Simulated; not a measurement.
# The substitutional impurity N_F in MgF2 (P4_2/mnm) at charge 0, part 2 of 2

Wanted: the geometry of N_F at charge 0 in MgF2 (P4_2/mnm), and the states that it brings. We take a cell of 72 host atoms with 1 F taken out and 1 N put in.

Plane-wave PAW DFT, PBEsol; relaxation and single points of a defect supercell.

So far: The starting structure; Relaxation, PBEsol.

### 2. Relaxation, PBEsol (continued)

Level of this step: plane-wave PAW DFT, PBEsol; relaxation of all atoms of a defect supercell; PAW set soft_1.

Relaxation path:

```csv
step,energy less that of the first step (eV),largest force component (eV/Å)
1,0.0000,1.9238
2,-0.7474,1.0370
3,-1.2960,0.4477
4,-1.3126,0.0207
5,-1.3126,0.0193
```

The atoms that moved most (Å, from the sites as typed, ahead of the random displacement, the mean shift of all atoms taken out):

```csv
atom,dx,dy,dz,length
Mg25,-0.109,0.110,0.000,0.155
Mg62,0.083,-0.083,-0.002,0.118
Mg68,0.083,-0.082,0.002,0.117
N28,-0.080,0.080,0.000,0.113
F48,0.068,-0.070,0.000,0.097
F27,-0.053,0.070,-0.021,0.091
F33,-0.053,0.070,0.021,0.090
F29,-0.069,0.052,-0.021,0.089
```

The largest force component ends at 0.0193 eV/Å, within the tolerance of 0.02 eV/Å. The energy fell by 1.31 eV, counted from the randomly displaced start.

Neighbours of N28 at the end:

```csv
atom,distance (Å)
Mg25,2.033
Mg68,2.159
Mg62,2.160
F48,2.790
F29,2.821
F35,2.821
F33,2.822
F27,2.822
```

### 3. Levels and charges at this geometry

The relaxed structure is kept and the sampling changed to a 2×2×2 shifted mesh. This run also reports how far each state near the gap is spread, and the spin density at the nuclei.

The sampling is now a 2×2×2 shifted mesh.

Input file q0_M2.point/input.yaml:

```yaml
crystal:
  checkpoint: "../q0_M2.relax.run"
  host: checkpoint
basis:
  ecutwfc: 420
  xc_grid: 2
hamiltonian:
  xc: pbesol
  pseudopotentials: { kind: paw, paw: { folder: soft_1 }, xc_functional: pbe }
kpoints:
  mp_grid: { grid: [2, 2, 2], shift: [0.5, 0.5, 0.5] }
magnetization:
  spin_polarized: true
  initial_magnetization: 2
  spin_locking: { lock_magnetization: hard }
scf:
  occupations: { method: fermi_dirac, width: 0.01 }
  max_iter: 60
output:
  forces: true
  eigenvalues: true
  charged_corrections:
    epsilon: [2.03, 2.03, 2.06]
    static_epsilon: [5.73, 5.73, 4.84]
    defect_position: [0.401731, 0.598269, 0.5]
  eigenstates: { localisation: true }
  populations: true
  efg: {}
  band_densities: [{ bands: [v1, v1] }, { bands: [c1, c1] }]
  write_density: true
  write_potential: true
  volumetric_format: npy
  elf: true
checkpoint:
  read: "../q0_M2.relax.run"
  write: "../q0_M2.point.run"
  compress: false
  write_wavefunctions: false
  write_every: 100000
```

Launch:

```sh
dft run input.yaml --threads 4 --pin off --max-ram 15073MiB --backend cpu --events-out ev --progress --plain --runs-dir out
```

Numbers of over 12 decimals in the logs are rounded to 6 here.

Output:

```text
[...]
crystal.checkpoint: the structure is that of <dir>, a `relax` run, at its step 5: its result, under pbesol at a charge of 0 e; 72 atoms read, 0 with a starting moment; crystal.structure_sha256 for this input is
[...]
Crystal: 72 atoms, lattice volume = 791.292 Å³
Basis set: ecut = 420 eV, 15483 PW (Γ), exchange–correlation on 128×128×128 points (8 copies of the dense FFT grid, shifted against one another)
Bands: 360, of which v1, the nominal top of the filled ones, is band 287 counted from 1 (286 counted from 0)
Symmetry: 1 space group operations
[...]
k-points: 4 of 8 (time reversal used)
[...]
Starting moments: Σ|m| = 2 μB on 72 of 72 sites; this step starts from the density that it was given
[...]
SCF iter   3: F=-84002.940659 eV  HF=-84002.940659 eV  |F-HF|=3.38e-9  |Δ(HF+E_count)|=   9.66e-7  Δρ=1.30e-6 (↑9.60e-7 ↓1.30e-6)  dr2=1.65e-8  dr2_m=1.88e-9  M=2.000 μB ∫|m|=2.050 μB  ethr=1.74e-11  ⟨swp⟩=8.2  Hψ=18632  notcnv=0
SCF 1 converged in 3 iterations: F = -84002.940659 eV  dr2 = 1.65e-8
[...]
SCF converged after 3 iterations
Magnetization: 2.0000 μB (288.0000 up, 286.0000 down)
Absolute magnetization: 2.0485 μB (∫|ρ↑−ρ↓|, with the PAW one-centre terms)
[...]
Per-site moments (μB) at R_I (Å): [(9.057752419389205e-5, 0.820340), (1.086340849001959e-6, 0.819457), (0.000120604, 0.818714), [... 69 left out ...]
Free energy (F): -84002.940659 eV
[...]
Internal energy: -84002.940659 eV  (E = F + TS)
E sigma→0 (E₀):  -84002.940659 eV
Fermi energy:    5.243629 (↑ 6.742278, ↓ 5.243629) eV
[...]
--- Forces (eV/Å), atoms counted from 1 ---
  atom   1  Mg    -0.00309139    -0.00432160    -0.00231288
  atom   2  Mg    -0.00571876     0.00271571     0.00098529
  [... 6 atoms left out ...]
  atom   9  F      0.00082768     0.00161959     0.00293924
  [... 5 atoms left out ...]
  atom  15  F      0.00179181     0.00434835    -0.00346888
  [... 9 atoms left out ...]
  atom  25  Mg    -0.00443736     0.00144421     0.00068937
  [... 1 atom left out ...]
  atom  27  F      0.00181350    -0.00459691     0.00151587
  atom  28  N      0.01839393    -0.01714109    -0.00095068
  [... 19 atoms left out ...]
  atom  48  F     -0.01806897     0.01950528    -0.00082384
  [... 13 atoms left out ...]
  atom  62  Mg    -0.00143690     0.00171922    -0.00379792
  [... 2 atoms left out ...]
  atom  65  F     -0.00092336     0.00155529     0.00241548
  [... 2 atoms left out ...]
  atom  68  Mg    -0.00101615    -0.00265229     0.00622530
  [... 2 atoms left out ...]
  atom  71  F     -0.00173861    -0.00062051    -0.00394265
  [... 1 atom left out ...]
  max |Σ_I F_I| component: 2.61e-5 eV/Å
--- PAW observables at the nuclei: V_zz in 10²¹ V/m², potentials from the cell's mean, atoms counted from 1 ---
  [... 16 lines on atoms farther from the defect left out ...]
  atom   9  F  V_zz =    -4.925003   η = 0.3648   by run symmetry: allowed
            electrostatic potential = -735.499378 V   contact ρ = 3114.803176 e/Å³   contact ρ_s (e/Å³): all electrons +0.071649, valence +0.096234
  [... 10 lines on atoms farther from the defect left out ...]
  atom  15  F  V_zz =    -4.926107   η = 0.3640   by run symmetry: allowed
[...]
atom  25  Mg V_zz =    -2.464822   η = 0.4417   by run symmetry: allowed
[...]
atom  27  F  V_zz =    -4.782263   η = 0.4129   by run symmetry: allowed
[...]
atom  28  N  V_zz =   -14.575380   η = 0.1154   by run symmetry: allowed
[...]
atom  48  F  V_zz =    -4.648917   η = 0.0733   by run symmetry: allowed
[...]
atom  62  Mg V_zz =    +0.838998   η = 0.5651   by run symmetry: allowed
[...]
atom  65  F  V_zz =    -4.927672   η = 0.3655   by run symmetry: allowed
[...]
atom  68  Mg V_zz =    +0.835648   η = 0.5738   by run symmetry: allowed
[...]
atom  71  F  V_zz =    -4.927251   η = 0.3648   by run symmetry: allowed
[...]
--- Band table (eV; the first three rows and the last of 8) ---
[...]
[... further k-points left out ...]
--- Löwdin populations: 72 sites ---
  site symbol       q [e]    m [muB]
     0     Mg      8.3442     0.0001
     1     Mg      8.3441    -0.0000
  [... 6 atoms left out ...]
     8      F      7.7715     0.0092
  [... 5 atoms left out ...]
    14      F      7.7715     0.0092
  [... 9 atoms left out ...]
    24     Mg      8.3781    -0.0099
  [... 1 atom left out ...]
    26      F      7.7719     0.0086
    27      N      5.7530     1.9145
  [... 19 atoms left out ...]
    47      F      7.7772     0.0007
  [... 13 atoms left out ...]
    61     Mg      8.3658     0.0006
  [... 2 atoms left out ...]
    64      F      7.7715     0.0092
  [... 2 atoms left out ...]
    67     Mg      8.3658     0.0006
  [... 2 atoms left out ...]
    70      F      7.7715     0.0092
  [... 1 atom left out ...]
  spilling = 0.004303 (of n_electrons = 574.000000)
--- Band densities, each state counted as filled ---
  window                                       electrons  max residual (eV)  cut levels
  bands: [v1, v1]                    1.000000 + 1.000000             2.5e-5           0
  bands: [c1, c1]                    1.000000 + 1.000000             2.6e-5           0
```

Elapsed: 3 min, on 4 threads of Arm Neoverse V1, shared host; peak memory 5.3 GiB.

Under PBEsol at a 2×2×2 shifted mesh the largest force component on this structure is 0.02 eV/Å.

From eigenstates.tsv, first k-point; energies on the run's zero. The participation number counts the atoms that a state is spread over, of 72; bands count from 0.

```csv
spin,band,energy (eV),occupation,participation,largest share on,share
down,280,1.844,1.00,34.3,F29,0.05
down,281,1.890,1.00,30.5,F57,0.06
down,282,1.899,1.00,30.8,F16,0.07
down,283,1.917,1.00,29.7,F35,0.06
down,284,2.102,1.00,44.9,F36,0.03
down,285,4.660,1.00,1.8,N28,0.73
down,286,5.828,0.00,1.6,N28,0.78
down,287,6.580,0.00,1.5,N28,0.83
down,288,9.787,0.00,70.1,F40,0.02
down,289,10.978,0.00,60.2,F4,0.03
down,290,11.012,0.00,54.9,F18,0.03
up,282,1.892,1.00,31.3,F16,0.07
up,283,1.911,1.00,30.2,F21,0.06
up,284,2.093,1.00,44.7,F36,0.03
up,285,2.995,1.00,1.8,N28,0.74
up,286,3.564,1.00,1.5,N28,0.82
up,287,3.729,1.00,1.9,N28,0.73
up,288,9.756,0.00,70.4,F5,0.02
up,289,10.965,0.00,58.5,F42,0.03
up,290,10.980,0.00,54.5,F18,0.03
up,291,11.100,0.00,59.5,F6,0.03
up,292,11.966,0.00,59.5,F46,0.03
```

Under PBEsol at the first k-point of a 2×2×2 shifted mesh, the highest filled state is spin down, spread over 2 of 72 atoms, and the lowest empty one, 1.17 eV above it, is spin down, spread over 2 of 72 atoms.

Valence electrons by atom (Löwdin), nearest atoms first, with the excess over far atoms of the same element, which can also hold differences between inequivalent host sites (the log counts sites from 0):

```csv
atom,distance from the centre (Å),electrons,excess
N28,0.12,5.753,-
Mg62,2.08,8.366,0.022
Mg68,2.08,8.366,0.022
Mg25,2.15,8.378,0.034
F48,2.67,7.777,0.001
F65,2.83,7.772,-0.005
F9,2.83,7.772,-0.005
F71,2.83,7.772,-0.005
```

The largest moments in the atoms' spheres: N28 1.35, F65 0.01, F9 0.01, F71 0.01, F15 0.01, F35 0.01 μB.

Contact couplings A = (2/3) μ0 ge μB gN μN ρs / (2S h), for each element's most abundant magnetic isotope:

```csv
atom,isotope,distance from the centre (Å),contact spin density (e/Å³),A (MHz)
F9,19F,2.83,0.0716,22.3
F65,19F,2.83,0.0716,22.3
F15,19F,2.83,0.0716,22.3
F71,19F,2.83,0.0715,22.3
F48,19F,2.67,-0.0626,-19.5
F22,19F,3.03,0.0522,16.3
F34,19F,3.03,0.0521,16.2
F35,19F,2.91,0.0358,11.2
F29,19F,2.90,0.0357,11.1
F33,19F,2.91,0.0356,11.1
```

Spin density in the ab plane at fractional z = 0.500, through the centre, with atoms of Mg and F and N within 0.45 Å of it.

Ten even steps from '0' (0.0 e/Å³) to '9' (1.1 e/Å³), each cell a mean:
```
00000000000000000000000000
00000000000000000000000000
00000000000000000000000000
00000000000000000000000000
00000000000000000000000000
00000000000000000000000000
00000000000000000000000000
00000000003310000000000000
00000000018930000000000000
00000000398410000000000000
00000000265000000000000000
00000000011000000000000000
00000000000000000000000000
00000000000000000000000000
00000000000000000000000000
00000000000000000000000000
00000000000000000000000000
00000000000000000000000000
00000000000000000000000000
00000000000000000000000000
00000000000000000000000000
00000000000000000000000000
00000000000000000000000000
00000000000000000000000000
```
Columns run along a (9.3 Å), rows up along b (9.3 Å). Atoms in or near the plane, at fractional coordinates: Mg at (0.25, 0.25), F at (0.40, 0.10), F at (0.10, 0.40), Mg at (0.24, 0.76), N at (0.39, 0.61), F at (0.09, 0.91), Mg at (0.75, 0.25), F at (0.90, 0.10), F at (0.61, 0.39), Mg at (0.75, 0.75), F at (0.90, 0.60), F at (0.60, 0.90).

ELF in the ab plane at fractional z = 0.500, through the centre, with atoms of Mg and F and N within 0.45 Å of it. It is the smooth field of the valence electrons, not physical close to the nuclei.

Ten even steps from '_' (0.01) to '@' (0.93), each cell a mean:
```
==##%%%%##--________....__--##%%%%**--______......__
##%%**##%%++____________..**%%**##%%++..__________::
##%%**##%%--____________::##%%**##%%++____________::
++%%%%%%==....__________..++%%%%%%**..____________..
::==++--..::::--__________::++**++....----..________
________..::..::..__::..______..____--..::::________
__________--::::::**##**--__________--::--....----..
..__________..::##@@@@%%**--__________....::**%%##++
--__________..**@@@@++##%%++..__________..**%%##%%%%
==__________..##@@**::##@@##..__________--##%%**##%%
::____________==##%%%%@@@@++..__________::##%%%%%%##
__::====--____..==##%%%%**::..----::______--**##**--
--##%%%%##--______::----....++##%%**--______..::..__
**%%**##%%++..__________..==%%####%%**..__________..
##%%**##%%++____________..**%%****%%**..__________..
++%%%%%%**..______________++%%%%%%##--______________
..==**++....--::..________::++****--..::::..________
____..____--..::::____________....__::..::::________
__________--::::....----..__________::::::::..----..
..__________::..::**%%##**::__________::....**%%##**
==____________..**%%##%%%%==____________..**%%##%%%%
==____________--##%%++##%%++____________::##%%++##%%
::____________::**%%%%%%##::____________::**%%%%%%##
__--++++::______--**##**::__::====::______--**##**::
```
Columns run along a (9.3 Å), rows up along b (9.3 Å). Atoms in or near the plane, at fractional coordinates: Mg at (0.25, 0.25), F at (0.40, 0.10), F at (0.10, 0.40), Mg at (0.24, 0.76), N at (0.39, 0.61), F at (0.09, 0.91), Mg at (0.75, 0.25), F at (0.90, 0.10), F at (0.61, 0.39), Mg at (0.75, 0.75), F at (0.90, 0.60), F at (0.60, 0.90).

Valence density in the ab plane at fractional z = 0.500, through the centre, with atoms of Mg and F and N within 0.45 Å of it. It is the smooth field of the valence electrons, not physical close to the nuclei.

Ten steps, logarithmic in the rise over the least value, from '_' (0 e/Å³) to '@' (25 e/Å³), each cell a mean:
```
..==++==::________________..--====::________________
--**%%##==..______________::++####==..______________
--**%%##==..______________::**%%##==..______________
..--++==::..::..__________..--++++--....____________
__......::**%%**..__________..::::..==****..________
________--%%@@%%--________________..##@@@@==________
________..**##**::......__________..**%%%%--....____
__________..::::::--==--..__________..----..::----..
..____________..--++++==--..______________::++##**--
..____________..--++++++--..______________--**%%##==
..______________::--====::..______________::++**++--
__......__________..::::..____....__________::--::..
..--====::________________..::====::________________
::++####==..______________::==####==..______________
::++%%##==..______________::++%%%%++::______________
..--++++--......__________..--****==....____________
__........==##**::__________..::::..--**++::________
________..##@@%%==________________..**@@@@==________
________..**%%%%--....____________..**%%%%==....____
__________..----..::----..__________..==--..::----..
..______________::++##**--..______________::++##**--
..______________--**%%##==..______________--**%%##==
..______________::==**++--..______________::==**++--
........__________..::::..__......__________..::::..
```
Columns run along a (9.3 Å), rows up along b (9.3 Å). Atoms in or near the plane, at fractional coordinates: Mg at (0.25, 0.25), F at (0.40, 0.10), F at (0.10, 0.40), Mg at (0.24, 0.76), N at (0.39, 0.61), F at (0.09, 0.91), Mg at (0.75, 0.25), F at (0.90, 0.10), F at (0.61, 0.39), Mg at (0.75, 0.75), F at (0.90, 0.60), F at (0.60, 0.90).

From the caveats of place-levels on the PBEsol run of this state at a 2×2×2 shifted mesh, each cut to its opening words:

- charge 0 (2 μB): its displacements don't fall off away from the defect: farther atoms stand 0.017 Å off the host's places
- charge 0 (2 μB): flagged: stability check not made

### 4. What came out

- charge: 0
- total moment: 2.00 μB, locked in the input
- energy gained in the first finished relaxation of this state as set up: 1.31 eV, from the randomly displaced start
- largest displacement from the ideal sites: 0.15 Å
- neighbours of N28: Mg 2.03, Mg 2.16, Mg 2.16, F 2.79, F 2.82, F 2.82, F 2.82, F 2.82 Å
- move of N28 off its site: 0.11 Å
- highest filled state at the first k-point: spin down, spread over 2 of 72 atoms
- lowest empty state at the first k-point: 1.17 eV above it, spin down, spread over 2 of 72 atoms
- largest moment in an atom's sphere: 1.35 μB on N28
- largest contact hyperfine coupling: 22 MHz (19F, F9)

In words: At charge 0 the cell relaxes by 1.31 eV from its start (a figure that depends in part on that start) in its first finished relaxation; after the last one (PBEsol) atoms stand up to 0.15 Å from the ideal sites; at the first k-point the highest filled state is spread over 2 of 72 atoms and the lowest empty one lies 1.17 eV above it. place-levels (PBEsol) holds charge 0 at 2 μB (lowest) and 0 μB (1.19 eV over the lowest), and puts (+1/0) at 1.69 eV and (0/−1) at 4.31 eV above the valence top, with a gap of 6.89 eV. The energy fell by 1.313 eV from the randomly displaced start; against the sites as typed, Mg25 ends farthest off, by 0.15 Å, once the mean shift is taken out. Keep in mind: PBEsol makes the gap too small and tends to spread out bound carriers.

[Logs are printed without paths, hosts, clocks, repeated set-up lines and the standing remarks that a program may print on its own settings, such as how far it seeks lower states.]

[Hosts, paths, dates, database ids (printed as entryN), source tags and the programs' standing remarks are cut or masked in the printed files.]

[A defect's name tells the site on which it was built; relaxed atoms can leave that site.]

[For some hosts the program warned that the k-mesh of the response run may be too coarse for force constants and the static dielectric constant; such warnings are not shown here.]
